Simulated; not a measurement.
# LaNbO4 (C2/c):H_i (+1), local modes and isotope shifts

Aim: the vibrational modes that H_i brings to LaNbO4 (C2/c) at charge +1. Model: a cell of 24 host atoms with 1 H put in, relaxed beforehand.

Calculated with an electronic-structure code; plane-wave PAW DFT, LDA; finite-displacement force constants among the atoms nearest to a defect, the others at rest.

### 1. Set-up

The cell holds 25 atoms: 4 La, 4 Nb, 16 O and 1 H. Cell: a = 6.674 Å, b = 6.674 Å, c = 10.202 Å, α = 110.1°, β = 110.1°, γ = 115.1°. It derives from LaNbO4 (space group C2/c). Nearest the centre at fractional (0.349, 0.651, 0.375): H25 at 1.50 Å, O9 at 1.97 Å, O10 at 2.11 Å, O7 at 2.25 Å, O8 at 2.38 Å, O11 at 2.45 Å, La14 at 2.56 Å, La2 at 2.58 Å. The cell carries charge +1.

The cell's shortest repeat is 6.7 Å.

### 2. Vibrational modes, charge +1

Forces under small displacements give the force constants. A mode that lives on the defect needs only the atoms around it, at up to six displacements each.

The 7 atoms nearest to the defect's light atom are displaced in turn, the others stay at rest.

phon.qp1/input.yaml

```yaml
crystal:
  lattice:
    - [3.57882349, -5.63337658, 0.03465149]
    - [3.57882349, 5.63337658, 0.03465149]
    - [-6.59937177, 0.0, 7.78023193]
  atoms:
    - { symbol: La, position: [0.6419854621, 0.36770312259, 0.37569239448] }
    - { symbol: La, position: [0.38129813071, 0.63456700324, 0.12742861246] }
    - { symbol: Nb, position: [0.10470430516, 0.94151887741, 0.3744918661] }
    - { symbol: Nb, position: [0.90866705622, 0.08493565965, 0.11701485642] }
    - { symbol: O, position: [0.801705863, 0.73960573186, 0.14456095468] }
    - { symbol: O, position: [0.27173403657, 0.19895161735, 0.10299669978] }
    - { symbol: O, position: [0.21146748757, 0.26286960651, 0.35321978309] }
    - { symbol: O, position: [0.76498780596, 0.80575260547, 0.40274715929] }
    - { symbol: O, position: [0.07664133598, 0.64742838085, 0.41096185632] }
    - { symbol: O, position: [0.33568154054, 0.92344956269, 0.31884722867] }
    - { symbol: O, position: [0.94808754042, 0.34872841152, 0.08104753202] }
    - { symbol: O, position: [0.68461267531, 0.07668791609, 0.18717834329] }
    - { symbol: La, position: [0.64421613389, 0.37169896628, 0.87761281275] }
    - { symbol: La, position: [0.38655102838, 0.63692970446, 0.62984308793] }
    - { symbol: Nb, position: [0.10952242376, 0.90307153867, 0.87415378349] }
    - { symbol: Nb, position: [0.91784924761, 0.1015363076, 0.63004637991] }
    - { symbol: O, position: [0.80976742616, 0.73184439813, 0.64842930992] }
    - { symbol: O, position: [0.28668030938, 0.2118974683, 0.60778238102] }
    - { symbol: O, position: [0.21533726451, 0.26982490754, 0.85471844269] }
    - { symbol: O, position: [0.74065816108, 0.79587959831, 0.89379945009] }
    - { symbol: O, position: [0.08502102651, 0.67135659573, 0.93799096039] }
    - { symbol: O, position: [0.34382555544, 0.9287989226, 0.81145220465] }
    - { symbol: O, position: [0.94153455404, 0.33183460682, 0.56456009642] }
    - { symbol: O, position: [0.68205913195, 0.07353419456, 0.69031559362] }
    - { symbol: H, position: [0.06141575548, 0.5405241354, 0.30671397367] }
  host:
    repeats: [1, 1, 2]
    atoms:
      - { symbol: La, position: [0.6314516, 0.3685484, 0.75] }
      - { symbol: La, position: [0.3685484, 0.6314516, 0.25] }
      # ... 10 more atoms of the perfect host
total_charge: 1
basis:
  ecutwfc: 420
  xc_grid: 2
hamiltonian:
  xc: lda
kpoints:
  mp_grid: { grid: [1, 1, 1] }
scf:
  occupations: { method: fermi_dirac, width: 0.01 }
  max_iter: 80
output: {}
checkpoint:
  read: "../qp1.relax_smeared.run"
  write: "../phon.qp1.run"
  compress: false
  write_wavefunctions: false
  write_every: 100000
phonons:
  supercell: [1, 1, 1]
  displaced_sites: [2, 3, 8, 9, 10, 11, 24]
```

Started as:

```bash
$ dft run input.yaml --threads 4 --pin off --max-ram 7536MiB --backend cpu --events-out ev --progress --plain --runs-dir out
```

Numbers of over 12 decimals in the logs are rounded to 6 here.

The log of the run:

```text
[... repeated set-up lines and file paths are left out, and long positions are rounded to six places ...]
Engine: dft, x86_64-unknown-linux-gnu
Pseudopotentials: kind: paw
Pseudopotential: La, paw, valence charge 11, recommended cutoff 420 eV (normal), La.paw
Pseudopotential: Nb, paw, valence charge 13, recommended cutoff 420 eV (normal), Nb.paw
Pseudopotential: O, paw, valence charge 6, recommended cutoff 420 eV (normal), O.paw
Pseudopotential: H, paw, valence charge 1, recommended cutoff 420 eV (normal), H.paw
Functional definition: SPW92
  exchange = slater_x
  correlation = pw_c
Crystal: 25 atoms, lattice volume = 316.289 Å³
Basis set: ecut = 420 eV, 6147 PW (Γ), exchange–correlation on 90×90×144 points (8 copies of the dense FFT grid, shifted against one another)
Bands: 121, of which v1, the nominal top of the filled ones, is band 96 counted from 1 (95 counted from 0)
Symmetry: 1 space group operations
k-points: 1
Non-local potential: La, projectors of the file, l = 0: 3, l = 1: 2, l = 2: 2, l = 3: 3
Non-local potential: Nb, projectors of the file, l = 0: 3, l = 1: 2, l = 2: 2, l = 3: 1
Non-local potential: O, projectors of the file, l = 0: 2, l = 1: 2, l = 2: 1
Non-local potential: H, projectors of the file, l = 0: 2, l = 1: 1
PAW form: soft (Blöchl's): semilocal exchange-correlation on the pseudo side does not see the compensation charge
PAW frozen core: La, regenerated for the run's functional, and the local potential with it (the file was generated under x = pbe(κ = 0.804, μ = 0.219515), c = pbe(β = 0.066725))
PAW frozen core: Nb, regenerated for the run's functional, and the local potential with it (the file was generated under x = pbe(κ = 0.804, μ = 0.219515), c = pbe(β = 0.066725))
PAW frozen core: O, regenerated for the run's functional, and the local potential with it (the file was generated under x = pbe(κ = 0.804, μ = 0.219515), c = pbe(β = 0.066725))
PAW one-centre angular grid: La, 590 points (default); XC on 64 Gauss nodes
PAW one-centre angular grid: Nb, 590 points (default); XC on 64 Gauss nodes
PAW one-centre angular grid: O, 110 points (default); XC on 64 Gauss nodes
PAW one-centre angular grid: H, 110 points (default); XC on 64 Gauss nodes
Initial density: read from a saved state, or passed on in memory by an earlier SCF of this step, an earlier step, the calling program or the single point that the run made first
Initial wavefunctions: those read from a saved state, or passed on in memory by an earlier step or the calling program
Functional: x = slater, c = lda
iter 1 solved again at ethr=3.95e-11 eV; its pass at ethr=3.10e-3 eV (dr2=7.58e-8 eV) is discarded
SCF iter   1: F=—  HF=-51022.602151 eV  |F-HF|=—  |Δ(HF+E_count)|=         —  Δρ=4.84e-6  dr2=7.57e-8  ethr=3.95e-11  ⟨swp⟩=3.0  Hψ=347  notcnv=0
preconditioner: auto → Resta (q_TF=auto, 2.511 Å⁻¹)  ε∞=5.7  [insulator: Δε(μ)=3.450 eV  Ē_g=11.841 eV  σ=0.010 eV  W_gap=1.00  n_scr=80 (ndim 8)  ℏωp=25.7 eV  f_vac=0.029  D(μ)=0.00/eV (n_scr^D=0)  ε∞_Penn≈5.7]
SCF iter   2: F=—  HF=-51022.602151 eV  |F-HF|=—  |Δ(HF+E_count)|=   1.03e-8  Δρ=2.86e-6  dr2=3.07e-8  ethr=3.94e-11  ⟨swp⟩=1.0  Hψ=121  notcnv=0
SCF iter   3: F=—  HF=-51022.602151 eV  |F-HF|=—  |Δ(HF+E_count)|=   2.48e-9  Δρ=2.56e-6  dr2=2.01e-8  ethr=1.60e-11  ⟨swp⟩=2.0  Hψ=197  notcnv=0
SCF iter   4: F=—  HF=-51022.602151 eV  |F-HF|=—  |Δ(HF+E_count)|=   4.06e-9  Δρ=3.42e-7  dr2=4.94e-10  ethr=1.05e-11  ⟨swp⟩=2.0  Hψ=189  notcnv=0
SCF iter   5: F=—  HF=-51022.602151 eV  |F-HF|=—  |Δ(HF+E_count)|=  7.28e-12  Δρ=2.21e-7  dr2=1.24e-10  ethr=1.00e-12  ⟨swp⟩=2.0  Hψ=190  notcnv=0
SCF iter   6: F=-51022.602151 eV  HF=-51022.602151 eV  |F-HF|=1.46e-11  |Δ(HF+E_count)|=  2.91e-11  Δρ=6.91e-8  dr2=1.58e-11  ethr=1.00e-12  ⟨swp⟩=5.0  Hψ=410  notcnv=0
SCF 1 converged in 6 iterations: F = -51022.602151 eV  dr2 = 1.58e-11
[...]
SCF 6 converged in 10 iterations: F = -51022.602065 eV  dr2 = 3.77e-12
[...]
SCF 7 converged in 5 iterations: F = -51022.602090 eV  dr2 = 1.77e-12
[...]
SCF 8 converged in 9 iterations: F = -51022.602100 eV  dr2 = 3.84e-12
[...]
SCF 9 converged in 4 iterations: F = -51022.602116 eV  dr2 = 4.78e-12
[...]
SCF 10 converged in 10 iterations: F = -51022.602082 eV  dr2 = 2.84e-12
[...]
SCF 11 converged in 4 iterations: F = -51022.602092 eV  dr2 = 5.37e-12
[...]
SCF 12 converged in 10 iterations: F = -51022.602075 eV  dr2 = 4.18e-12
[...]
SCF 13 converged in 4 iterations: F = -51022.602050 eV  dr2 = 4.38e-12
[...]
SCF 14 converged in 10 iterations: F = -51022.602077 eV  dr2 = 1.33e-12
[...]
SCF 39 converged in 4 iterations: F = -51022.602097 eV  dr2 = 5.73e-12
[...]
SCF 40 converged in 9 iterations: F = -51022.602105 eV  dr2 = 6.03e-12
[...]
SCF 41 converged in 4 iterations: F = -51022.602101 eV  dr2 = 4.70e-12
[...]
SCF 42 converged in 9 iterations: F = -51022.602137 eV  dr2 = 3.49e-12
[...]
SCF 43 converged in 4 iterations: F = -51022.602137 eV  dr2 = 3.14e-12
SCF converged after 6 iterations
Free energy (F): -51022.602151 eV
Harris-Foulkes:  -51022.602151 eV  (|F-HF|=1.46e-11)
Internal energy: -51022.602151 eV  (E = F + TS)
E sigma→0 (E₀):  -51022.602151 eV
Fermi energy:    11.172746 eV
--- Per-component energies (eV) ---
  E_band       = -627.712966
  E_kinetic    = 5156.693184
  E_local      = -10802.078847  (includes V_loc(G=0)·N_el)
  E_nonlocal   = 1676.852247
  E_hartree    = 3791.486690
  E_xc         = -2420.598832
  E_vxc        = -2943.974783  (∫ρ·V_xc dr)
  E_paw        = -35187.381508  (= ΣΔE_a)
  E_vpaw       = -1298.217197  (= ΣTr[D̂ρ^β])
  E_aug_tail   = 0.039021  (compensation charges beyond the density's cutoff)
  E_ewald      = -13242.158494
  E_core_change = 4.544387  (= ΣΔE_core)
  E_smearing   = -0.000000  (= −TS)
  E_closure    = -0.000000  (closes the sum)
  E_deformation_potential = 19.824700  (in the stress; not in F)
  Σ components = -51022.602151   (vs F -51022.602151, Δ=0.00e0)
--- Forces (eV/Å), atoms counted from 1 ---
  atom   1  La    -0.00318717    -0.00148962    -0.00272386
  atom   2  La     0.00086766     0.00279479     0.00137070
  [... 1 atom left out ...]
  atom   4  Nb     0.00080772     0.00315737     0.00450373
  [... 2 atoms left out ...]
  atom   7  O      0.00095562     0.00131392     0.00131048
  atom   8  O     -0.00066084    -0.00122818    -0.00163273
  atom   9  O     -0.00332299    -0.00194825     0.00486199
  atom  10  O      0.00052994    -0.00031574    -0.00163739
  atom  11  O      0.00030271     0.00068717     0.00000283
  [... 2 atoms left out ...]
  atom  14  La    -0.00096004     0.00100611    -0.00253443
  [... 9 atoms left out ...]
  atom  24  O     -0.00171642     0.00189790     0.00133961
  atom  25  H      0.00160739    -0.00383818    -0.00501390
  max |Σ_I F_I| component: 9.96e-7 eV/Å
--- Band table (eV) ---
  k-point 0: bands = ["-44.8381", "-44.6759", "-44.5183", "-44.4929", [... 113 left out ...] "15.1685", "15.1861", "15.2172", "15.2358"]
--- Phonons: 42 displaced members + reference (amplitude 0.0025 Å, Σ member SCF iterations 295) ---
  symmetry images taken by strict's conditions (phonons.symmetry_images: auto; settled by no image being taken that strict refuses)
  force constants formed among 7 of 25 sites (Nb 2, Nb 3, O 8, O 9, O 10, O 11, H 24); the other 18 at rest. The modes move the named sites alone.
  the frequencies, the zero-point energy and the sums are of the block with the acoustic sum rule laid on its rows. Row sums over every site: 2.0e-4 eV/Å² at the most
  transpose residual: 3.3e-4 eV/Å²
  largest component of a force at the reference: 5.0e-3 eV/Å on a named site, 5.7e-3 eV/Å on a site at rest
  frequencies among the named sites at Γ of the cell (cm⁻¹): 168.30 200.50 208.73 217.67 234.27 236.53 251.16 274.10 293.19 322.96 346.91 363.15 387.64 391.45 491.73 638.87 676.09 691.19 736.94 1016.34 3261.35
  unstable modes among the named sites: 0
  frequencies as built, with no sum rule (cm⁻¹): 168.30 200.50 208.73 217.67 234.26 236.53 251.16 274.10 293.19 322.96 346.91 363.15 387.64 391.45 491.73 638.87 676.09 691.17 736.93 1016.33 3261.35
  zero-point energy: 0.707273 eV/cell   skipped modes (ω ≤ 0): 0
  not written: the harmonic force-constant file, the file of eigenvectors (these modes' are written with the force constants), the density of states and the dispersion, which are of every site
```

The job ended after 16 s (4 threads of AMD EPYC 9R45, shared host; peak memory 0.56 GiB).

In the SCF lines HF is the Harris–Foulkes energy and dr2 the Hartree energy of the density residual, in eV; the loop may stop once dr2 is under the threshold and the program's other checks hold. Hψ counts applications of the Hamiltonian.

Frequencies (cm⁻¹): 168, 200, 209, 218, 234, 237, 251, 274, 293, 323, 347, 363, 388, 391, 492, 639, 676, 691, 737, 1016, 3261.

The highest modes, neighbours within 0.3 cm⁻¹ together, with the atoms that hold the largest share of the mass-weighted motion:

| mode (cm⁻¹) | modes | mostly on | share |
| --- | --- | --- | --- |
| 3261 | 1 | H25 | 0.94 |
| 1016 | 1 | H25 | 0.93 |
| 737 | 1 | 3 O atoms | 0.90 |
| 691 | 1 | H25 | 0.88 |
| 676 | 1 | O10 | 0.73 |
| 639 | 1 | 3 O atoms | 0.85 |
| 492 | 1 | O9 | 0.83 |
| 391 | 1 | 4 O atoms | 0.75 |
| 388 | 1 | 4 O atoms | 0.94 |
| 363 | 1 | 2 Nb atoms | 0.59 |
| 347 | 1 | Nb3 and 3 O | 0.89 |
| 323 | 1 | 4 O atoms | 0.70 |

Displacements in the mode at 3261 cm⁻¹, the longest set to 1:

| atom | x | y | z |
| --- | --- | --- | --- |
| H25 | 0.23 | -0.58 | -0.79 |
| O9 | -0.02 | 0.03 | 0.05 |

The same force constants with one atom's mass changed (harmonic; one of equivalent atoms and modes; a selection: the three modes with most weight on each atom were tried, and rows pass where the shift fits the atom's share). 0.113 u is the muon, whose zero-point motion makes the harmonic value poor.

| atom | mass (u) | new mass (u) | mode (cm⁻¹) | with the new mass (cm⁻¹) | old over new |
| --- | --- | --- | --- | --- | --- |
| H25 | 1.008 | 0.113 | 3261 | 9476 | 0.344 |
| H25 | 1.008 | 2.014 | 3261 | 2373 | 1.375 |
| H25 | 1.008 | 2.014 | 1016 | 757 | 1.342 |
| H25 | 1.008 | 2.014 | 691 | 524 | 1.318 |
| H25 | 1.008 | 3.016 | 3261 | 1991 | 1.638 |
| H25 | 1.008 | 3.016 | 691 | 456 | 1.517 |
| O11 | 15.999 | 17.999 | 737 | 721 | 1.022 |
| O9 | 15.999 | 17.999 | 492 | 468 | 1.050 |
| O11 | 15.999 | 17.999 | 347 | 340 | 1.021 |
| O9 | 15.999 | 17.999 | 293 | 288 | 1.016 |
| O11 | 15.999 | 17.999 | 218 | 212 | 1.025 |
| O9 | 15.999 | 17.999 | 209 | 204 | 1.024 |

### 3. Results

| Property | Result |
| --- | --- |
| atoms displaced | 7 |
| highest modes | 3261, 1016, 737, 691 cm⁻¹ |
| highest mode lies on | H25, share 0.94 |

In words: The highest mode among the displaced atoms lies at 3261 cm⁻¹, with a share of 0.94 on H25. More than 3 % above the host's highest zone-centre mode (819 cm⁻¹, from a linear-response run of the host's unit cell, which may be at another functional or a lower cutoff, so it is good to some per cent) lie 3261 cm⁻¹ (H25), 1016 cm⁻¹ (H25). A mode above the host's spectrum can't spread into the crystal, and holding atoms can only lower the highest mode, so that one is local unless the host has higher modes off the zone centre. In the relaxed cell the nearest neighbours of H25 are O9 at 1.00 Å, O11 at 1.86 Å and O10 at 2.36 Å. Deuterium moves the 3261 cm⁻¹ mode to 2373 cm⁻¹, a ratio of 1.375 against √2 = 1.414 for a hydrogen on a fixed wall. These values are harmonic: anharmonicity lowers a free stretch of hydrogen by some per cent, and for hydrogen in a short hydrogen bond or a bridge it is much larger. Limits: harmonic modes at zero temperature, the far atoms held, one cell of 25 atoms sampled at the zone centre, and LDA's own bond lengths, which move frequencies by a few per cent.

[Logs are printed without paths, hosts, clocks, repeated set-up lines and the standing remarks that a program may print on its own settings, such as how far it seeks lower states.]

[Hosts, paths, dates, database ids (printed as entryN), source tags and the programs' standing remarks are cut or masked in the printed files.]

[For some hosts the program warned that the k-mesh of the response run may be too coarse for force constants and the static dielectric constant; such warnings are not shown here.]
